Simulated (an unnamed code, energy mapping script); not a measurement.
## Spin model of EuGe3Ir from collinear orders

How strongly do the moments of EuGe3Ir couple under PBEsol+U (6 eV)? The plan is to run several orders and fit a Heisenberg model.

Method: PBEsol with U = 6 eV on Eu f, ortho-atomic projectors; plane waves, U on orthogonalised atomic orbitals unless named otherwise, collinear spin, no spin–orbit coupling, in the unnamed code.

The experiments to compare with:

For EuIrGe3, tetragonal BaNiSn3-type (In-flux-grown single crystal), “Magnetic properties and complex magnetic phase diagram in non centrosymmetric EuRhGe3 and EuIrGe3 single crystals” (2015, arxiv:1503.00936) gives, by magnetic susceptibility at 0.1 T: ordering temperature (TN1, paramagnetic to amplitude-modulated AFM) 12.4 K [measured in 0.1 T; upper transition, into the incommensurate amplitude-modulated phase …].

Most raw output is cut from this account.

### Step 1. The starting structure

Symmetry: I4mm, No. 107, tetragonal system. Conventional cell: a = 4.472 Å, b = 4.472 Å, c = 10.135 Å, α = 90.00°, β = 90.00°, γ = 90.00°. Nearest to Eu lie 12 Ge at 3.28 to 3.42 Å and 5 Ir at 3.52 Å. Nearest to Ge lie 2 Ir at 2.47 Å and 6 Ge at 2.77 to 3.16 Å and 4 Eu at 3.34 to 3.42 Å. Nearest to Ge lie 1 Ir at 2.40 Å and 4 Ge at 2.77 Å and 4 Eu at 3.28 Å. Nearest to Ir lie 5 Ge at 2.40 to 2.47 Å and 5 Eu at 3.52 Å. Farther neighbours are not listed.

The cell comes from a database of computed structures, and need not be the one that the compound takes in experiment.

A Hubbard U penalises fractional filling of the shell. It raises the cost of virtual hops to the neighbours, so couplings that rest on such hops usually weaken.

### Step 2. Run 1 (parallel; cell A, 10 atoms)

The parallel order is the zero of energy for this cell and mesh.

File input.yaml:

```yaml
crystal:
  lattice:
    - [2.236154, -2.236154, -5.067373]
    - [2.236154, -2.236154, 5.067373]
    - [-4.472308, -4.472308, 0.0]
  atoms:
    - { symbol: Eu, position: [0.499649, 0.500351, 0.5], spin: 7.0 }
    - { symbol: Eu, position: [0.999649, 0.000351, 0.0], spin: 7.0 }
    - { symbol: Ge, position: [0.504924, 0.995076, 0.25] }
    - { symbol: Ge, position: [0.004924, 0.495076, 0.75] }
    - { symbol: Ge, position: [0.004924, 0.495076, 0.25] }
    - { symbol: Ge, position: [0.504924, 0.995076, 0.75] }
    - { symbol: Ge, position: [0.915619, 0.084381, 0.5] }
    - { symbol: Ge, position: [0.415619, 0.584381, 0.0] }
    - { symbol: Ir, position: [0.152284, 0.847716, 0.5] }
    - { symbol: Ir, position: [0.652284, 0.347716, 0.0] }
magnetization:
  spin_polarized: true
kpoints:
  mp_grid: { grid: [8, 8, 7] }
hamiltonian:
  xc: pbesol
  hubbard:
    sites:
      - { species: Eu, l: f, u_eff: 6.0 }
      - { site: 0, l: f, u_eff: 6.0, starting_ns: [{ spin: up, occupation_matrix: eu1_major }, { spin: down, occupation_matrix: eu1_minor }] }
      - { site: 1, l: f, u_eff: 6.0, starting_ns: [{ spin: up, occupation_matrix: eu1_major }, { spin: down, occupation_matrix: eu1_minor }] }
    projectors: ortho-atomic
    occupation_matrices:
      eu1_major:
        matrix:
          - [0.986, 0.0, 0.0, 0.0, 0.0, 0.0, 0.0]
          - [0.0, 0.992, 0.0, 0.0, 0.0, -0.003, 0.0]
          - [0.0, 0.0, 0.992, 0.0, 0.0, 0.0, 0.003]
          - [0.0, 0.0, 0.0, 0.992, 0.0, 0.0, 0.0]
          - [0.0, 0.0, 0.0, 0.0, 0.985, 0.0, 0.0]
          - [0.0, -0.003, 0.0, 0.0, 0.0, 0.991, 0.0]
          - [0.0, 0.0, 0.003, 0.0, 0.0, 0.0, 0.991]
      eu1_minor:
        matrix:
          - [0.002, 0.0, 0.0, 0.0, 0.0, 0.0, 0.0]
          - [0.0, 0.001, 0.0, 0.0, 0.0, 0.0, 0.0]
          - [0.0, 0.0, 0.001, 0.0, 0.0, 0.0, 0.0]
          - [0.0, 0.0, 0.0, 0.002, 0.0, 0.0, 0.0]
          - [0.0, 0.0, 0.0, 0.0, 0.002, 0.0, 0.0]
          - [0.0, 0.0, 0.0, 0.0, 0.0, 0.001, 0.0]
          - [0.0, 0.0, 0.0, 0.0, 0.0, 0.0, 0.001]
scf:
  occupations: { method: fermi_dirac, width: 0.1 }
output:
  eigenvalues: true
```

The run is started by

```
$ dft run input.yaml --threads 8 --pin off --max-ram 61440MiB --backend cuda --events-out ev --progress --plain --runs-dir out --max-vram 78GiB
```

Run time: 6.7 s. Hardware: 1 × NVIDIA GB200 with 8 threads of Arm Neoverse V2, shared host; peak memory 1.7 GiB; 34 s of CPU time.

Spin moment in the sphere by atom:

```csv
atom,spin moment in the sphere (μB)
Eu1,6.90
Eu2,6.90
Ge3,-0.01
Ge4,-0.01
Ge5,-0.01
Ge6,-0.01
Ge7,-0.01
Ge8,-0.01
Ir9,-0.03
Ir10,-0.03
```

The run ends ferromagnetic.

### Step 3. Compensated +− start in cell A (10 atoms)

This order reverses 4 of the 4 neighbours at 4.47 Å, 4 of the 8 neighbours at 5.97 Å and 0 of the 4 neighbours at 6.33 Å, counted for an average magnetic atom.

Changes to input.yaml since step 2:

```diff
@@ -7,3 +7,3 @@
     - { symbol: Eu, position: [0.499649, 0.500351, 0.5], spin: 7.0 }
-    - { symbol: Eu, position: [0.999649, 0.000351, 0.0], spin: 7.0 }
+    - { symbol: Eu, position: [0.999649, 0.000351, 0.0], spin: -7.0 }
     - { symbol: Ge, position: [0.504924, 0.995076, 0.25] }
@@ -26,3 +26,3 @@
       - { site: 0, l: f, u_eff: 6.0, starting_ns: [{ spin: up, occupation_matrix: eu1_major }, { spin: down, occupation_matrix: eu1_minor }] }
-      - { site: 1, l: f, u_eff: 6.0, starting_ns: [{ spin: up, occupation_matrix: eu1_major }, { spin: down, occupation_matrix: eu1_minor }] }
+      - { site: 1, l: f, u_eff: 6.0, starting_ns: [{ spin: up, occupation_matrix: eu1_minor }, { spin: down, occupation_matrix: eu1_major }] }
     projectors: ortho-atomic
```

It took 6.4 s on 1 × NVIDIA GB200 with 8 threads; peak memory 1.7 GiB.

Spin moment in the sphere by atom:

```csv
atom,spin moment in the sphere (μB)
Eu1,6.91
Eu2,-6.91
Ge3,0.00
Ge4,0.00
Ge5,0.00
Ge6,0.00
Ge7,0.00
Ge8,0.00
Ir9,-0.01
Ir10,0.01
```

The run ends antiferromagnetic, 1.63 meV a magnetic atom below the parallel order of its cell (energies taken at zero occupation width, not the printed F).

### Step 4. Parallel start in cell B (10 atoms)

The parallel order again, as the reference for this cell.

This run holds the same structure in another cell (a 5.973 → 4.472 Å, b 5.973 → 4.472 Å, c 6.325 → 10.135 Å, γ 116.1 → 90.0°).

File input.yaml:

```yaml
crystal:
  lattice:
    - [0.0, -4.472308, 0.0]
    - [-4.472308, 0.0, 0.0]
    - [0.0, 0.0, -10.134746]
  atoms:
    - { symbol: Eu, position: [0.5, 0.5, 0.499649], spin: 7.0 }
    - { symbol: Eu, position: [0.0, 0.0, 0.999649], spin: 7.0 }
    - { symbol: Ge, position: [0.5, 0.0, 0.254924] }
    - { symbol: Ge, position: [0.0, 0.5, 0.754924] }
    - { symbol: Ge, position: [0.0, 0.5, 0.254924] }
    - { symbol: Ge, position: [0.5, 0.0, 0.754924] }
    - { symbol: Ge, position: [0.5, 0.5, 0.915619] }
    - { symbol: Ge, position: [0.0, 0.0, 0.415619] }
    - { symbol: Ir, position: [0.5, 0.5, 0.152284] }
    - { symbol: Ir, position: [0.0, 0.0, 0.652284] }
magnetization:
  spin_polarized: true
kpoints:
  mp_grid: { grid: [10, 10, 5] }
hamiltonian:
  xc: pbesol
  hubbard:
    sites:
      - { species: Eu, l: f, u_eff: 6.0 }
      - { site: 0, l: f, u_eff: 6.0, starting_ns: [{ spin: up, occupation_matrix: eu1_major }, { spin: down, occupation_matrix: eu1_minor }] }
      - { site: 1, l: f, u_eff: 6.0, starting_ns: [{ spin: up, occupation_matrix: eu1_major }, { spin: down, occupation_matrix: eu1_minor }] }
    projectors: ortho-atomic
    occupation_matrices:
      eu1_major:
        matrix:
          - [0.986, 0.0, 0.0, 0.0, 0.0, 0.0, 0.0]
          - [0.0, 0.992, 0.0, 0.0, 0.0, -0.003, 0.0]
          - [0.0, 0.0, 0.992, 0.0, 0.0, 0.0, 0.003]
          - [0.0, 0.0, 0.0, 0.992, 0.0, 0.0, 0.0]
          - [0.0, 0.0, 0.0, 0.0, 0.985, 0.0, 0.0]
          - [0.0, -0.003, 0.0, 0.0, 0.0, 0.991, 0.0]
          - [0.0, 0.0, 0.003, 0.0, 0.0, 0.0, 0.991]
      eu1_minor:
        matrix:
          - [0.002, 0.0, 0.0, 0.0, 0.0, 0.0, 0.0]
          - [0.0, 0.001, 0.0, 0.0, 0.0, 0.0, 0.0]
          - [0.0, 0.0, 0.001, 0.0, 0.0, 0.0, 0.0]
          - [0.0, 0.0, 0.0, 0.002, 0.0, 0.0, 0.0]
          - [0.0, 0.0, 0.0, 0.0, 0.002, 0.0, 0.0]
          - [0.0, 0.0, 0.0, 0.0, 0.0, 0.001, 0.0]
          - [0.0, 0.0, 0.0, 0.0, 0.0, 0.0, 0.001]
scf:
  occupations: { method: fermi_dirac, width: 0.1 }
output:
  eigenvalues: true
```

It took 2.8 s on 1 × NVIDIA GB200 with 8 threads; peak memory 1.6 GiB; 7.4 s of CPU time.

The run ends ferromagnetic. For each magnetic atom its energy differs from the parallel run of the first cell by 0.91 meV, an error that one common reference would have brought in.

### Step 5. Compensated +− start in cell B (10 atoms)

This order reverses 0 of the 4 neighbours at 4.47 Å, 8 of the 8 neighbours at 5.97 Å and 0 of the 4 neighbours at 6.33 Å, counted for an average magnetic atom.

Changes to input.yaml since step 4:

```diff
@@ -7,3 +7,3 @@
     - { symbol: Eu, position: [0.5, 0.5, 0.499649], spin: 7.0 }
-    - { symbol: Eu, position: [0.0, 0.0, 0.999649], spin: 7.0 }
+    - { symbol: Eu, position: [0.0, 0.0, 0.999649], spin: -7.0 }
     - { symbol: Ge, position: [0.5, 0.0, 0.254924] }
@@ -26,3 +26,3 @@
       - { site: 0, l: f, u_eff: 6.0, starting_ns: [{ spin: up, occupation_matrix: eu1_major }, { spin: down, occupation_matrix: eu1_minor }] }
-      - { site: 1, l: f, u_eff: 6.0, starting_ns: [{ spin: up, occupation_matrix: eu1_major }, { spin: down, occupation_matrix: eu1_minor }] }
+      - { site: 1, l: f, u_eff: 6.0, starting_ns: [{ spin: up, occupation_matrix: eu1_minor }, { spin: down, occupation_matrix: eu1_major }] }
     projectors: ortho-atomic
```

Elapsed: 2.7 s, on 1 × NVIDIA GB200 with 8 threads; peak memory 1.7 GiB; 7.6 s of CPU time.

The run ends antiferromagnetic, 2.75 meV a magnetic atom below the parallel order of its cell (energies taken at zero occupation width, not the printed F).

### Step 6. Order 5: parallel, cell C of 10 atoms

A new cell needs its own zero of energy.

This run holds the same structure in another cell (b 4.472 → 5.973 Å, c 10.135 → 8.700 Å, α 90.0 → 72.4°, β 90.0 → 75.1°, γ 90.0 → 68.0°).

File input.yaml:

```yaml
crystal:
  lattice:
    - [4.472308, 0.0, 0.0]
    - [2.236154, -2.236154, -5.067373]
    - [2.236154, 6.708462, -5.067373]
  atoms:
    - { symbol: Eu, position: [0.000351, 0.9994735, 0.9998245], spin: 7.0 }
    - { symbol: Eu, position: [0.000351, 0.4994735, 0.4998245], spin: 7.0 }
    - { symbol: Ge, position: [0.745076, 0.632386, 0.877462] }
    - { symbol: Ge, position: [0.745076, 0.132386, 0.377462] }
    - { symbol: Ge, position: [0.245076, 0.382386, 0.127462] }
    - { symbol: Ge, position: [0.245076, 0.882386, 0.627462] }
    - { symbol: Ge, position: [0.584381, 0.1234285, 0.7078095] }
    - { symbol: Ge, position: [0.584381, 0.6234285, 0.2078095] }
    - { symbol: Ir, position: [0.347716, 0.478426, 0.826142] }
    - { symbol: Ir, position: [0.347716, 0.978426, 0.326142] }
magnetization:
  spin_polarized: true
kpoints:
  mp_grid: { grid: [11, 11, 11] }
hamiltonian:
  xc: pbesol
  hubbard:
    sites:
      - { species: Eu, l: f, u_eff: 6.0 }
      - { site: 0, l: f, u_eff: 6.0, starting_ns: [{ spin: up, occupation_matrix: eu1_major }, { spin: down, occupation_matrix: eu1_minor }] }
      - { site: 1, l: f, u_eff: 6.0, starting_ns: [{ spin: up, occupation_matrix: eu1_major }, { spin: down, occupation_matrix: eu1_minor }] }
    projectors: ortho-atomic
    occupation_matrices:
      eu1_major:
        matrix:
          - [0.986, 0.0, 0.0, 0.0, 0.0, 0.0, 0.0]
          - [0.0, 0.992, 0.0, 0.0, 0.0, -0.003, 0.0]
          - [0.0, 0.0, 0.992, 0.0, 0.0, 0.0, 0.003]
          - [0.0, 0.0, 0.0, 0.992, 0.0, 0.0, 0.0]
          - [0.0, 0.0, 0.0, 0.0, 0.985, 0.0, 0.0]
          - [0.0, -0.003, 0.0, 0.0, 0.0, 0.991, 0.0]
          - [0.0, 0.0, 0.003, 0.0, 0.0, 0.0, 0.991]
      eu1_minor:
        matrix:
          - [0.002, 0.0, 0.0, 0.0, 0.0, 0.0, 0.0]
          - [0.0, 0.001, 0.0, 0.0, 0.0, 0.0, 0.0]
          - [0.0, 0.0, 0.001, 0.0, 0.0, 0.0, 0.0]
          - [0.0, 0.0, 0.0, 0.002, 0.0, 0.0, 0.0]
          - [0.0, 0.0, 0.0, 0.0, 0.002, 0.0, 0.0]
          - [0.0, 0.0, 0.0, 0.0, 0.0, 0.001, 0.0]
          - [0.0, 0.0, 0.0, 0.0, 0.0, 0.0, 0.001]
scf:
  occupations: { method: fermi_dirac, width: 0.1 }
output:
  eigenvalues: true
```

It took 26 s on 1 × NVIDIA GB200 with 8 threads; peak memory 4 GiB.

The run ends ferromagnetic. For each magnetic atom its energy differs from the parallel run of the first cell by -1.09 meV, an error that one common reference would have brought in.

### Step 7. Order 6: compensated +−, cell C of 10 atoms

This order reverses 2 of the 4 neighbours at 4.47 Å, 4 of the 8 neighbours at 5.97 Å and 4 of the 4 neighbours at 6.33 Å, counted for an average magnetic atom.

Changes to input.yaml since step 6:

```diff
@@ -7,3 +7,3 @@
     - { symbol: Eu, position: [0.000351, 0.9994735, 0.9998245], spin: 7.0 }
-    - { symbol: Eu, position: [0.000351, 0.4994735, 0.4998245], spin: 7.0 }
+    - { symbol: Eu, position: [0.000351, 0.4994735, 0.4998245], spin: -7.0 }
     - { symbol: Ge, position: [0.745076, 0.632386, 0.877462] }
@@ -26,3 +26,3 @@
       - { site: 0, l: f, u_eff: 6.0, starting_ns: [{ spin: up, occupation_matrix: eu1_major }, { spin: down, occupation_matrix: eu1_minor }] }
-      - { site: 1, l: f, u_eff: 6.0, starting_ns: [{ spin: up, occupation_matrix: eu1_major }, { spin: down, occupation_matrix: eu1_minor }] }
+      - { site: 1, l: f, u_eff: 6.0, starting_ns: [{ spin: up, occupation_matrix: eu1_minor }, { spin: down, occupation_matrix: eu1_major }] }
     projectors: ortho-atomic
```

Elapsed: 23 s, on 1 × NVIDIA GB200 with 8 threads; peak memory 3.9 GiB; 2.4 min of CPU time.

The run ends antiferromagnetic, 2.78 meV a magnetic atom below the parallel order of its cell (energies taken at zero occupation width, not the printed F).

### Step 8. Run 7 (parallel; cell D, 15 atoms)

File input.yaml:

```yaml
crystal:
  lattice:
    - [2.236154, -2.236154, -5.067373]
    - [2.236154, -2.236154, 5.067373]
    - [-8.944616, -4.472308, 0.0]
  atoms:
    - { symbol: Eu, position: [0.332982333, 0.333684333, 0.666666667], spin: 7.0 }
    - { symbol: Eu, position: [0.666315667, 0.667017667, 0.333333333], spin: 7.0 }
    - { symbol: Eu, position: [0.999649, 0.000351, 0.0], spin: 7.0 }
    - { symbol: Ge, position: [0.254924, 0.745076, 0.5] }
    - { symbol: Ge, position: [0.588257333, 0.078409333, 0.166666667] }
    - { symbol: Ge, position: [0.921590667, 0.411742667, 0.833333333] }
    - { symbol: Ge, position: [0.754924, 0.245076, 0.5] }
    - { symbol: Ge, position: [0.088257333, 0.578409333, 0.166666667] }
    - { symbol: Ge, position: [0.421590667, 0.911742667, 0.833333333] }
    - { symbol: Ge, position: [0.748952333, 0.917714333, 0.666666667] }
    - { symbol: Ge, position: [0.082285667, 0.251047667, 0.333333333] }
    - { symbol: Ge, position: [0.415619, 0.584381, 0.0] }
    - { symbol: Ir, position: [0.985617333, 0.681049333, 0.666666667] }
    - { symbol: Ir, position: [0.318950667, 0.014382667, 0.333333333] }
    - { symbol: Ir, position: [0.652284, 0.347716, 0.0] }
magnetization:
  spin_polarized: true
kpoints:
  mp_grid: { grid: [9, 9, 9] }
hamiltonian:
  xc: pbesol
  hubbard:
    sites:
      - { species: Eu, l: f, u_eff: 6.0 }
      - { site: 0, l: f, u_eff: 6.0, starting_ns: [{ spin: up, occupation_matrix: eu1_major }, { spin: down, occupation_matrix: eu1_minor }] }
      - { site: 1, l: f, u_eff: 6.0, starting_ns: [{ spin: up, occupation_matrix: eu1_major }, { spin: down, occupation_matrix: eu1_minor }] }
      - { site: 2, l: f, u_eff: 6.0, starting_ns: [{ spin: up, occupation_matrix: eu1_major }, { spin: down, occupation_matrix: eu1_minor }] }
    projectors: ortho-atomic
    occupation_matrices:
      eu1_major:
        matrix:
          - [0.986, 0.0, 0.0, 0.0, 0.0, 0.0, 0.0]
          - [0.0, 0.992, 0.0, 0.0, 0.0, -0.003, 0.0]
          - [0.0, 0.0, 0.992, 0.0, 0.0, 0.0, 0.003]
          - [0.0, 0.0, 0.0, 0.992, 0.0, 0.0, 0.0]
          - [0.0, 0.0, 0.0, 0.0, 0.985, 0.0, 0.0]
          - [0.0, -0.003, 0.0, 0.0, 0.0, 0.991, 0.0]
          - [0.0, 0.0, 0.003, 0.0, 0.0, 0.0, 0.991]
      eu1_minor:
        matrix:
          - [0.002, 0.0, 0.0, 0.0, 0.0, 0.0, 0.0]
          - [0.0, 0.001, 0.0, 0.0, 0.0, 0.0, 0.0]
          - [0.0, 0.0, 0.001, 0.0, 0.0, 0.0, 0.0]
          - [0.0, 0.0, 0.0, 0.002, 0.0, 0.0, 0.0]
          - [0.0, 0.0, 0.0, 0.0, 0.002, 0.0, 0.0]
          - [0.0, 0.0, 0.0, 0.0, 0.0, 0.001, 0.0]
          - [0.0, 0.0, 0.0, 0.0, 0.0, 0.0, 0.001]
scf:
  occupations: { method: fermi_dirac, width: 0.1 }
output:
  eigenvalues: true
```

It took 11 s on 1 × NVIDIA GB200 with 8 threads; peak memory 3.2 GiB; 66 s of CPU time.

The run ends ferromagnetic. For each magnetic atom its energy differs from the parallel run of the first cell by -0.95 meV, an error that one common reference would have brought in.

### Step 9. Run 8 (uncompensated ++−; cell D, 15 atoms)

This order reverses 2.67 of the 4 neighbours at 4.47 Å, 2.67 of the 8 neighbours at 5.97 Å and 1.33 of the 4 neighbours at 6.33 Å, counted for an average magnetic atom.

Changes to input.yaml since step 8:

```diff
@@ -8,3 +8,3 @@
     - { symbol: Eu, position: [0.666315667, 0.667017667, 0.333333333], spin: 7.0 }
-    - { symbol: Eu, position: [0.999649, 0.000351, 0.0], spin: 7.0 }
+    - { symbol: Eu, position: [0.999649, 0.000351, 0.0], spin: -7.0 }
     - { symbol: Ge, position: [0.254924, 0.745076, 0.5] }
@@ -32,3 +32,3 @@
       - { site: 1, l: f, u_eff: 6.0, starting_ns: [{ spin: up, occupation_matrix: eu1_major }, { spin: down, occupation_matrix: eu1_minor }] }
-      - { site: 2, l: f, u_eff: 6.0, starting_ns: [{ spin: up, occupation_matrix: eu1_major }, { spin: down, occupation_matrix: eu1_minor }] }
+      - { site: 2, l: f, u_eff: 6.0, starting_ns: [{ spin: up, occupation_matrix: eu1_minor }, { spin: down, occupation_matrix: eu1_major }] }
     projectors: ortho-atomic
```

Wall time 12 s (1 × NVIDIA GB200 with 8 threads); peak memory 3.3 GiB.

The run ends ferrimagnetic, 2.08 meV a magnetic atom below the parallel order of its cell (energies taken at zero occupation width, not the printed F).

(Continued in part 2 of 2.)

[Logs and program files are shortened in this print: banners, set-up blocks, solver, clock and traceback lines can be left out without a mark of their own.]

[Logs are printed without paths, hosts, clocks, repeated set-up lines and the standing remarks that a program may print on its own settings, such as how far it seeks lower states.]

[Hosts, paths, dates, database ids (printed as entryN), source tags and the programs' standing remarks are cut or masked in the printed files.]

[Where a cell is said to come from a database of computed structures, the database is the Materials Project.]
